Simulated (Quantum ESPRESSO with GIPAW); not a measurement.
# LuN: NMR parameters from first principles

Wanted: NMR shieldings for each site of LuN.

Calculated with Quantum ESPRESSO with GIPAW 8.0dev (patched build); DFT, PBEsol, plane-wave PAW (pslibrary 1.0.0 recipes), scalar-relativistic, GIPAW; a patched development version of the program.

## 1. Set-up

The structure is cubic, space group Fm-3m (No. 225). Conventional cell: a = 4.766 Å, b = 4.766 Å, c = 4.766 Å, α = 90.00°, β = 90.00°, γ = 90.00°. Nearest to Lu lie 6 N at 2.38 Å. Nearest to N lie 6 Lu at 2.38 Å. Farther neighbours and most contacts between anions are not listed.

The cell is an entry of the Crystallography Open Database; it need not be the form that is stable at ambient conditions.

A relaxation of the atoms beforehand (Quantum ESPRESSO with GIPAW) moved none by more than 0.003 Å.

## 2. The SCF step

First the ground state. The response equations take the occupied wavefunctions as exact, so conv_thr is set much tighter than for an energy. No empty states are asked for: the response is solved without them. The mesh has a spacing of 0.15 Å⁻¹ at most. The PAW files were made with ld1.x from the pslibrary 1.0.0 recipes, with GIPAW reconstruction switched on.

Contents of scf.in:

```
&control
  calculation = 'scf'
  prefix = 'x'
  outdir = './tmp/'
  pseudo_dir = './'
/
&system
  ibrav = 0
  nat = 2
  ntyp = 2
  ecutwfc = 55
  ecutrho = 340
  nbnd = 8
/
&electrons
  conv_thr = 1.0d-10
  mixing_beta = 0.7
  electron_maxstep = 100
/
ATOMIC_SPECIES
  Lu 174.967 Lu.pbesol-spdn-kjpaw_psl.1.0.0-gipaw.UPF
  N 14.007 N.pbesol-n-kjpaw_psl.1.0.0-gipaw.UPF
CELL_PARAMETERS angstrom
  0.00000000 2.38300000 2.38300000
  2.38300000 0.00000000 2.38300000
  2.38300000 2.38300000 0.00000000
ATOMIC_POSITIONS crystal
  Lu 0.00000000 0.00000000 0.00000000
  N 0.50000000 0.50000000 0.50000000
K_POINTS automatic
  16 16 16 0 0 0
```

The run is started by

```sh
$ mpirun -np 4 pw.x -nk 4 -in scf.in > scf.out
```

The program printed:

```text
[...]
as large as its charge; the limit is 4.5
     Functions over the limit replaced by smooth ones with the moment of the charge, as mend_augmentation asks: 2
     This moves results (see INPUT_PW). Waves and levels in the save fit builds from 8.0dev_s219 on
     using ibrav=0 with symmetry is DISCOURAGED, use correct ibrav instead

     bravais-lattice index     =            0
     lattice parameter (alat)  =       6.3685  a.u.
     unit-cell volume          =     182.6412 (a.u.)^3
     number of atoms/cell      =            2
     number of atomic types    =            2
     number of electrons       =        16.00
     number of Kohn-Sham states=            8
     kinetic-energy cutoff     =      55.0000  Ry
     charge density cutoff     =     340.0000  Ry
     scf convergence threshold =      1.0E-10
     mixing beta               =       0.7000
     number of iterations used =            8  plain     mixing
     Exchange-correlation= SLA-PW-PSX-PSC
                           (   1   4  10   8   0   0   0)
[...]
Lu               11.00   174.96700     Lu( 1.00)
     N                 5.00    14.00700     N ( 1.00)

     48 Sym. Ops., with inversion, found
[...]
number of k points=   145

     Number of k-points >= 100: set verbosity='high' to print them.

     Dense  grid:    19339 G-vectors     FFT dimensions: (  40,  40,  40)

     Smooth grid:    10081 G-vectors     FFT dimensions: (  32,  32,  32)

     Initial potential from superposition of free atoms

     starting charge      15.9851, renormalised to      16.0000
     Starting wfcs are   17 randomized atomic wfcs

     Self-consistent Calculation

     iteration #  1     ecut=    55.00 Ry     beta= 0.70
     Davidson diagonalization with overlap
     ethr =  1.00E-02,  avg # of iterations =  1.1

     total energy              =    -686.29083099 Ry
     estimated scf accuracy    <       0.63687144 Ry

     iteration #  2     ecut=    55.00 Ry     beta= 0.70
     Davidson diagonalization with overlap
     ethr =  3.98E-03,  avg # of iterations =  4.4

     total energy              =    -686.38337143 Ry
     estimated scf accuracy    <       1.44269417 Ry

     iteration #  3     ecut=    55.00 Ry     beta= 0.70
     Davidson diagonalization with overlap
     ethr =  3.98E-03,  avg # of iterations =  3.4

     total energy              =    -686.61538921 Ry
     estimated scf accuracy    <       0.00599512 Ry

[...]
total energy              =    -686.62222061 Ry
[...]
iteration # 12     ecut=    55.00 Ry     beta= 0.70
     Davidson diagonalization with overlap
     ethr =  1.13E-09,  avg # of iterations =  2.1

     total energy              =    -686.62222062 Ry
     estimated scf accuracy    <       0.00000002 Ry

     iteration # 13     ecut=    55.00 Ry     beta= 0.70
     Davidson diagonalization with overlap
     ethr =  1.37E-10,  avg # of iterations =  3.4

     The search for the lowest empty level did not converge at 9 k points, so a gap is not shown: raise nbnd to see it

     End of self-consistent calculation
     [one-electron energies left out]

!    total energy              =    -686.62222063 Ry
     total all-electron energy =    -29227.545050 Ry
     estimated scf accuracy    <          6.6E-11 Ry

     The total energy is the sum of the following terms:
     one-electron contribution =      -7.24655124 Ry
     hartree contribution      =      13.37018324 Ry
     xc contribution           =     -61.58433549 Ry
     ewald contribution        =     -87.63295417 Ry
     one-center paw contrib.   =    -543.52856298 Ry

     convergence has been achieved in  13 iterations
[...]
JOB DONE.
```

Elapsed: 11 s, on 4 MPI ranks of Arm Neoverse V1, shared host; peak memory 0.42 GiB; 42 s of CPU time.

It converged in 13 cycles to an estimated accuracy of 7e-11 Ry, on 145 irreducible k-points.

## 3. Shieldings

A uniform field breaks periodicity, so gipaw.x applies it as a wave of small q and takes the limit. It solves for the first-order states, builds the induced current and gets the field at each nucleus by Biot–Savart; the PAW spheres add what the smooth waves miss near the nuclei. pawproj makes the reconstruction use the PAW data sets' own projectors.

Contents of nmr.in:

```
&inputgipaw
  job = 'nmr'
  prefix = 'x'
  tmp_dir = './tmp/'
  restart_mode = 'from_scratch'
  verbosity = 'low'
  q_gipaw = 0.01
  spline_ps = .true.
  conv_threshold = 1.0d-11
  use_nmr_macroscopic_shape = .false.
  pawproj(1) = .true.
  pawproj(2) = .true.
/
```

The run is started by

```sh
$ mpirun -np 4 gipaw.x -in nmr.in > nmr.out
```

The program printed:

```text
[banner, memory and clock lines left out]
[a note of our patched build left out]

     Parallelizing q-star over 1 images

     IMPORTANT: XC functional enforced from input :
     Exchange-correlation= PBESOL
                           (   1   4  10   8   0   0   0)
     Any further DFT definition will be discarded
     Please, verify this is what you really want

     In N.pbesol-n-kjpaw_psl.1.0.0-gipaw.UPF the largest augmentation function (projectors 1 and 4, L = 1) is 9.4 times
     as large as its charge; the limit is 4.5
     Functions over the limit replaced by smooth ones with the moment of the charge, as in the saved run: 2

[...]
alpha_pv=    107.9070 eV

     spline_ps is .false., expect some extrapolation errors

     q-space interpolation up to    66.00 Rydberg

     GIPAW job: nmr
     NMR macroscopic correction: no
[...]
Computing the magnetic susceptibility     isolve=0    ethr=  0.1000E-10
     Starting from scratch
     k-point #    1 of   145      pool #  1    cpu time:       0.7
[...]
End of magnetic susceptibility calculation

     f-sum rule (1st term):
           -18.3050          0.0000          0.0000
             0.0000        -18.3050          0.0000
             0.0000          0.0000        -18.3050

     f-sum rule (2nd term):
            -0.2007         -0.0000         -0.0000
            -0.0000         -0.2007         -0.0000
            -0.0000         -0.0000         -0.2007

     f-sum rule (should be   -18.5016):
           -18.5057          0.0000          0.0000
             0.0000        -18.5057          0.0000
             0.0000          0.0000        -18.5057

[... susceptibilities left out ...]
     Contributions to the NMR chemical shifts: -------------------------------

     Macroscopic shape contribution in ppm:                    0.00
             0.0000          0.0000          0.0000
             0.0000          0.0000          0.0000
             0.0000          0.0000          0.0000

     Core contribution in ppm:

     Atom  1  Lu  pos: (  0.000000  0.000000  0.000000)  core sigma:        8810.49
     Atom  2  N   pos: (  0.707107  0.707107  0.707107)  core sigma:         235.22

     Bare contribution in ppm:

     Atom  1  Lu  pos: (  0.000000  0.000000  0.000000)  bare sigma:          63.88
[...]
Atom  2  N   pos: (  0.707107  0.707107  0.707107)  bare sigma:        -173.29
[...]
Diamagnetic contribution in ppm:

     Atom  1  Lu  pos: (  0.000000  0.000000  0.000000)  dia sigma:         -55.55
[...]
Atom  2  N   pos: (  0.707107  0.707107  0.707107)  dia sigma:           6.05
[...]
Paramagnetic contribution in ppm:

     Atom  1  Lu  pos: (  0.000000  0.000000  0.000000)  para sigma:       -6400.02
[...]
Atom  2  N   pos: (  0.707107  0.707107  0.707107)  para sigma:        -335.59
[...]
Paramagnetic US occ-occ contribution in ppm:

     Atom  1  Lu  pos: (  0.000000  0.000000  0.000000)  para_oo sigma:         -18.56
[...]
Atom  2  N   pos: (  0.707107  0.707107  0.707107)  para_oo sigma:           0.43
[...]
Paramagnetic US L_R Q_R contribution in ppm:

     Atom  1  Lu  pos: (  0.000000  0.000000  0.000000)  para_lq sigma:        2943.06
[...]
Atom  2  N   pos: (  0.707107  0.707107  0.707107)  para_lq sigma:         -54.08
[...]
Total NMR chemical shifts in ppm: ---------------------------------------
     (adopting the Simpson convention for anisotropy and asymmetry)-----------

     Atom  1  Lu  pos: (  0.000000  0.000000  0.000000)  Total sigma:        5343.30
          5343.3001          0.0000         -0.0000
             0.0000       5343.3001         -0.0000
            -0.0000          0.0000       5343.3001

     Lu      1    anisotropy:      0.00    eta:    0.0000
[...]
Atom  2  N   pos: (  0.707107  0.707107  0.707107)  Total sigma:        -321.26
          -321.2559          0.0000         -0.0000
             0.0000       -321.2559          0.0000
            -0.0000          0.0000       -321.2559

     N       2    anisotropy:      0.00    eta:    0.0000
[...]
```

Wall time 2.5 min (4 MPI ranks); peak memory 0.24 GiB; 10 min of CPU time.

The f-sum rule is met to 0.0041 of 18.5 (0.02 %). Converged shieldings require that this miss be small, but a small miss does not prove them. This build smooths some augmentation functions of the files as it reads them, which, it says, moves results; by how much was not measured here.

From the symmetric part of each tensor, with principal values σ11 ≤ σ22 ≤ σ33: σ_iso is their mean, the span is σ33 − σ11 and the skew 3(σ_iso − σ22)/span. (gipaw.x prints an anisotropy in another convention.)

```csv
site,atom no.,atoms in cell,σ_iso (ppm),span (ppm),skew
Lu,1,1,5343,0,-
N,2,1,-321.3,0.0,-
```

The macroscopic shape term is switched off. For a spherical sample the valence susceptibility of this run would add about 7 ppm to every site, a rough estimate, since the susceptibility converges slowly and lacks part of the PAW terms. Differences within the crystal don't depend on it, but shieldings of different compounds can't be compared to better than a few ppm without it.

Lu and N sit on cubic site symmetry, where the tensor must be isotropic.

How the isotropic values are made up (ppm). The core part is that of the free atom's core; bare is the current of the smooth valence states; the last two are what the PAW spheres add to the diamagnetic and the paramagnetic current:

```csv
site,core,bare,"reconstruction, dia","reconstruction, para"
Lu,8810.5,63.9,-55.5,-3475.5
N,235.2,-173.3,6.0,-389.2
```

## 4. From shieldings to shifts

Covalently bonded atoms count as neighbours within 1.18 times the sum of their radii. Otherwise a cation's neighbours lie within 1.2 times its shortest bond (1.3 for large cations, each anion's radius taken off where they differ), and an anion's are the cations that count it.

```csv
site,atom no.,atoms in cell,surroundings,bonds (Å),σ_iso (ppm)
Lu,1,1,LuN6,2.383,5343
N,2,1,bound to Lu6,2.383,-321.3
```

## 5. Cost against result

Each row names what was changed: another mesh tests the sampling of the zone; another functional shows how far the paramagnetic term hangs on the exchange-correlation form; another cutoff tests the basis.

Changes of σ_iso (ppm) against the run above (PBEsol, cutoffs 55 and 340 Ry, mesh 16×16×16, 11 min). Times are CPU times of pw.x and gipaw.x together, on 4 MPI ranks of Arm Neoverse V1, shared host; on a shared host they are rough. A run is marked as doubtful where the f-sum miss passes 0.015 electrons, or that much for each three atoms in larger cells (with Tl, Pb, Hg, Bi or Sn a third of that, or a mesh spacing over 0.26 Å⁻¹), or where the susceptibility is unphysically large.

```csv
run,CPU time,f-sum miss,Lu,N
mesh 20×20×20,19 min,0.0015,-9.1,-5.8
LDA,11 min,0.0047,-79.0,-21.4
cutoffs 40 and 340 Ry (coarse on purpose),8.9 min,7.0e-4,-5.1,+0.3
mesh 10×10×10 (marked),3.7 min,0.034,+76.6,+54.1
Wu-Cohen,10 min,0.0039,+0.3,-4.1
```

The largest move is -79.0 ppm, on Lu, from LDA.

## 6. A bad input

One more run, with a slip of the kind that is easily made.

Changes to nmr.in since step 3:

```diff
@@ -6,3 +6,3 @@
   verbosity = 'low'
-  q_gipaw = 0.01
+  q_gipaw = 1
   spline_ps = .true.
```

The program printed:

```text
[banner, memory and clock lines left out]
[a note of our patched build left out]

     Parallelizing q-star over 1 images

     IMPORTANT: XC functional enforced from input :
     Exchange-correlation= PBESOL
                           (   1   4  10   8   0   0   0)
     Any further DFT definition will be discarded
     Please, verify this is what you really want

     In N.pbesol-n-kjpaw_psl.1.0.0-gipaw.UPF the largest augmentation function (projectors 1 and 4, L = 1) is 9.4 times
     as large as its charge; the limit is 4.5
     Functions over the limit replaced by smooth ones with the moment of the charge, as in the saved run: 2

[...]
alpha_pv=    107.9070 eV

     spline_ps is .false., expect some extrapolation errors

     q-space interpolation up to    66.00 Rydberg

     GIPAW job: nmr
     NMR macroscopic correction: no
[...]
Computing the magnetic susceptibility     isolve=0    ethr=  0.1000E-10
     Starting from scratch
     k-point #    1 of   145      pool #  1    cpu time:       0.8
     ATTENTION: ik=   1  ibnd=  2  eigenvalues differ too much!
       -12.0991    -12.5666
     ATTENTION: ik=   1  ibnd=  5  eigenvalues differ too much!
        -1.1910     -0.1765
     ATTENTION: ik=   1  ibnd=  6  eigenvalues differ too much!
        12.3449      9.2427
[...]
ATTENTION: ik=  69  ibnd=  6  eigenvalues differ too much!
         9.7055      9.4253
     ATTENTION: ik=  69  ibnd=  3  eigenvalues differ too much!
       -12.5675    -12.3608
     ATTENTION: ik=  69  ibnd=  7  eigenvalu
```

It took 2.6 min on 4 MPI ranks; peak memory 0.24 GiB.

The run ends without an error, but the fault (a field wave vector far too long) moves σ_iso of Lu by +834.7 ppm (both without the shape term); the f-sum rule is missed by 0.14 electrons. Its numbers are not to be used. The field is then no longer uniform over the cell, and the limit q → 0 is not reached.

## 7. Results

```yaml
15n_shielding_without_shape_term: -321.3 ppm
175lu_shielding_without_shape_term: 5343 ppm
```

15N has one site (bound to Lu6), with isotropic shielding -321.3 ppm (shape term left out). A shift needs a reference, δ = σ_ref − σ, fixed on measured compounds; for 15N of this kind at this level too few were at hand, or they scattered too widely about a line, so none is given. Going to mesh 20×20×20 changes no isotropic shielding by more than 9.1 ppm, a first measure of the error left in that respect. A higher cutoff was not carried through on these files. The largest change with the functional is 79.0 ppm in absolute shielding; part of that drops out once each functional has its own reference line. Spin-orbit coupling is missing, which matters for Lu and for the light atoms bound to such centres. The scalar-relativistic files are used with non-relativistic response operators, which weighs most on the heavy atoms' own shieldings. This build of gipaw.x prints that it is not audited and that its numbers are no references by themselves. It also reports spline_ps as false although the input sets it; why was not traced.

[Banner, clock, file and message-heading lines were taken out of the pw.x and gipaw.x logs.]

[Logs are printed without paths, hosts, clocks, repeated set-up lines and the standing remarks that a program may print on its own settings, such as how far it seeks lower states.]

[Hosts, paths, dates, database ids (printed as entryN), source tags and the programs' standing remarks are cut or masked in the printed files.]

[Where no reference line passes its bar on scatter, no shift is given, so a measured shift of this compound may stand uncompared.]
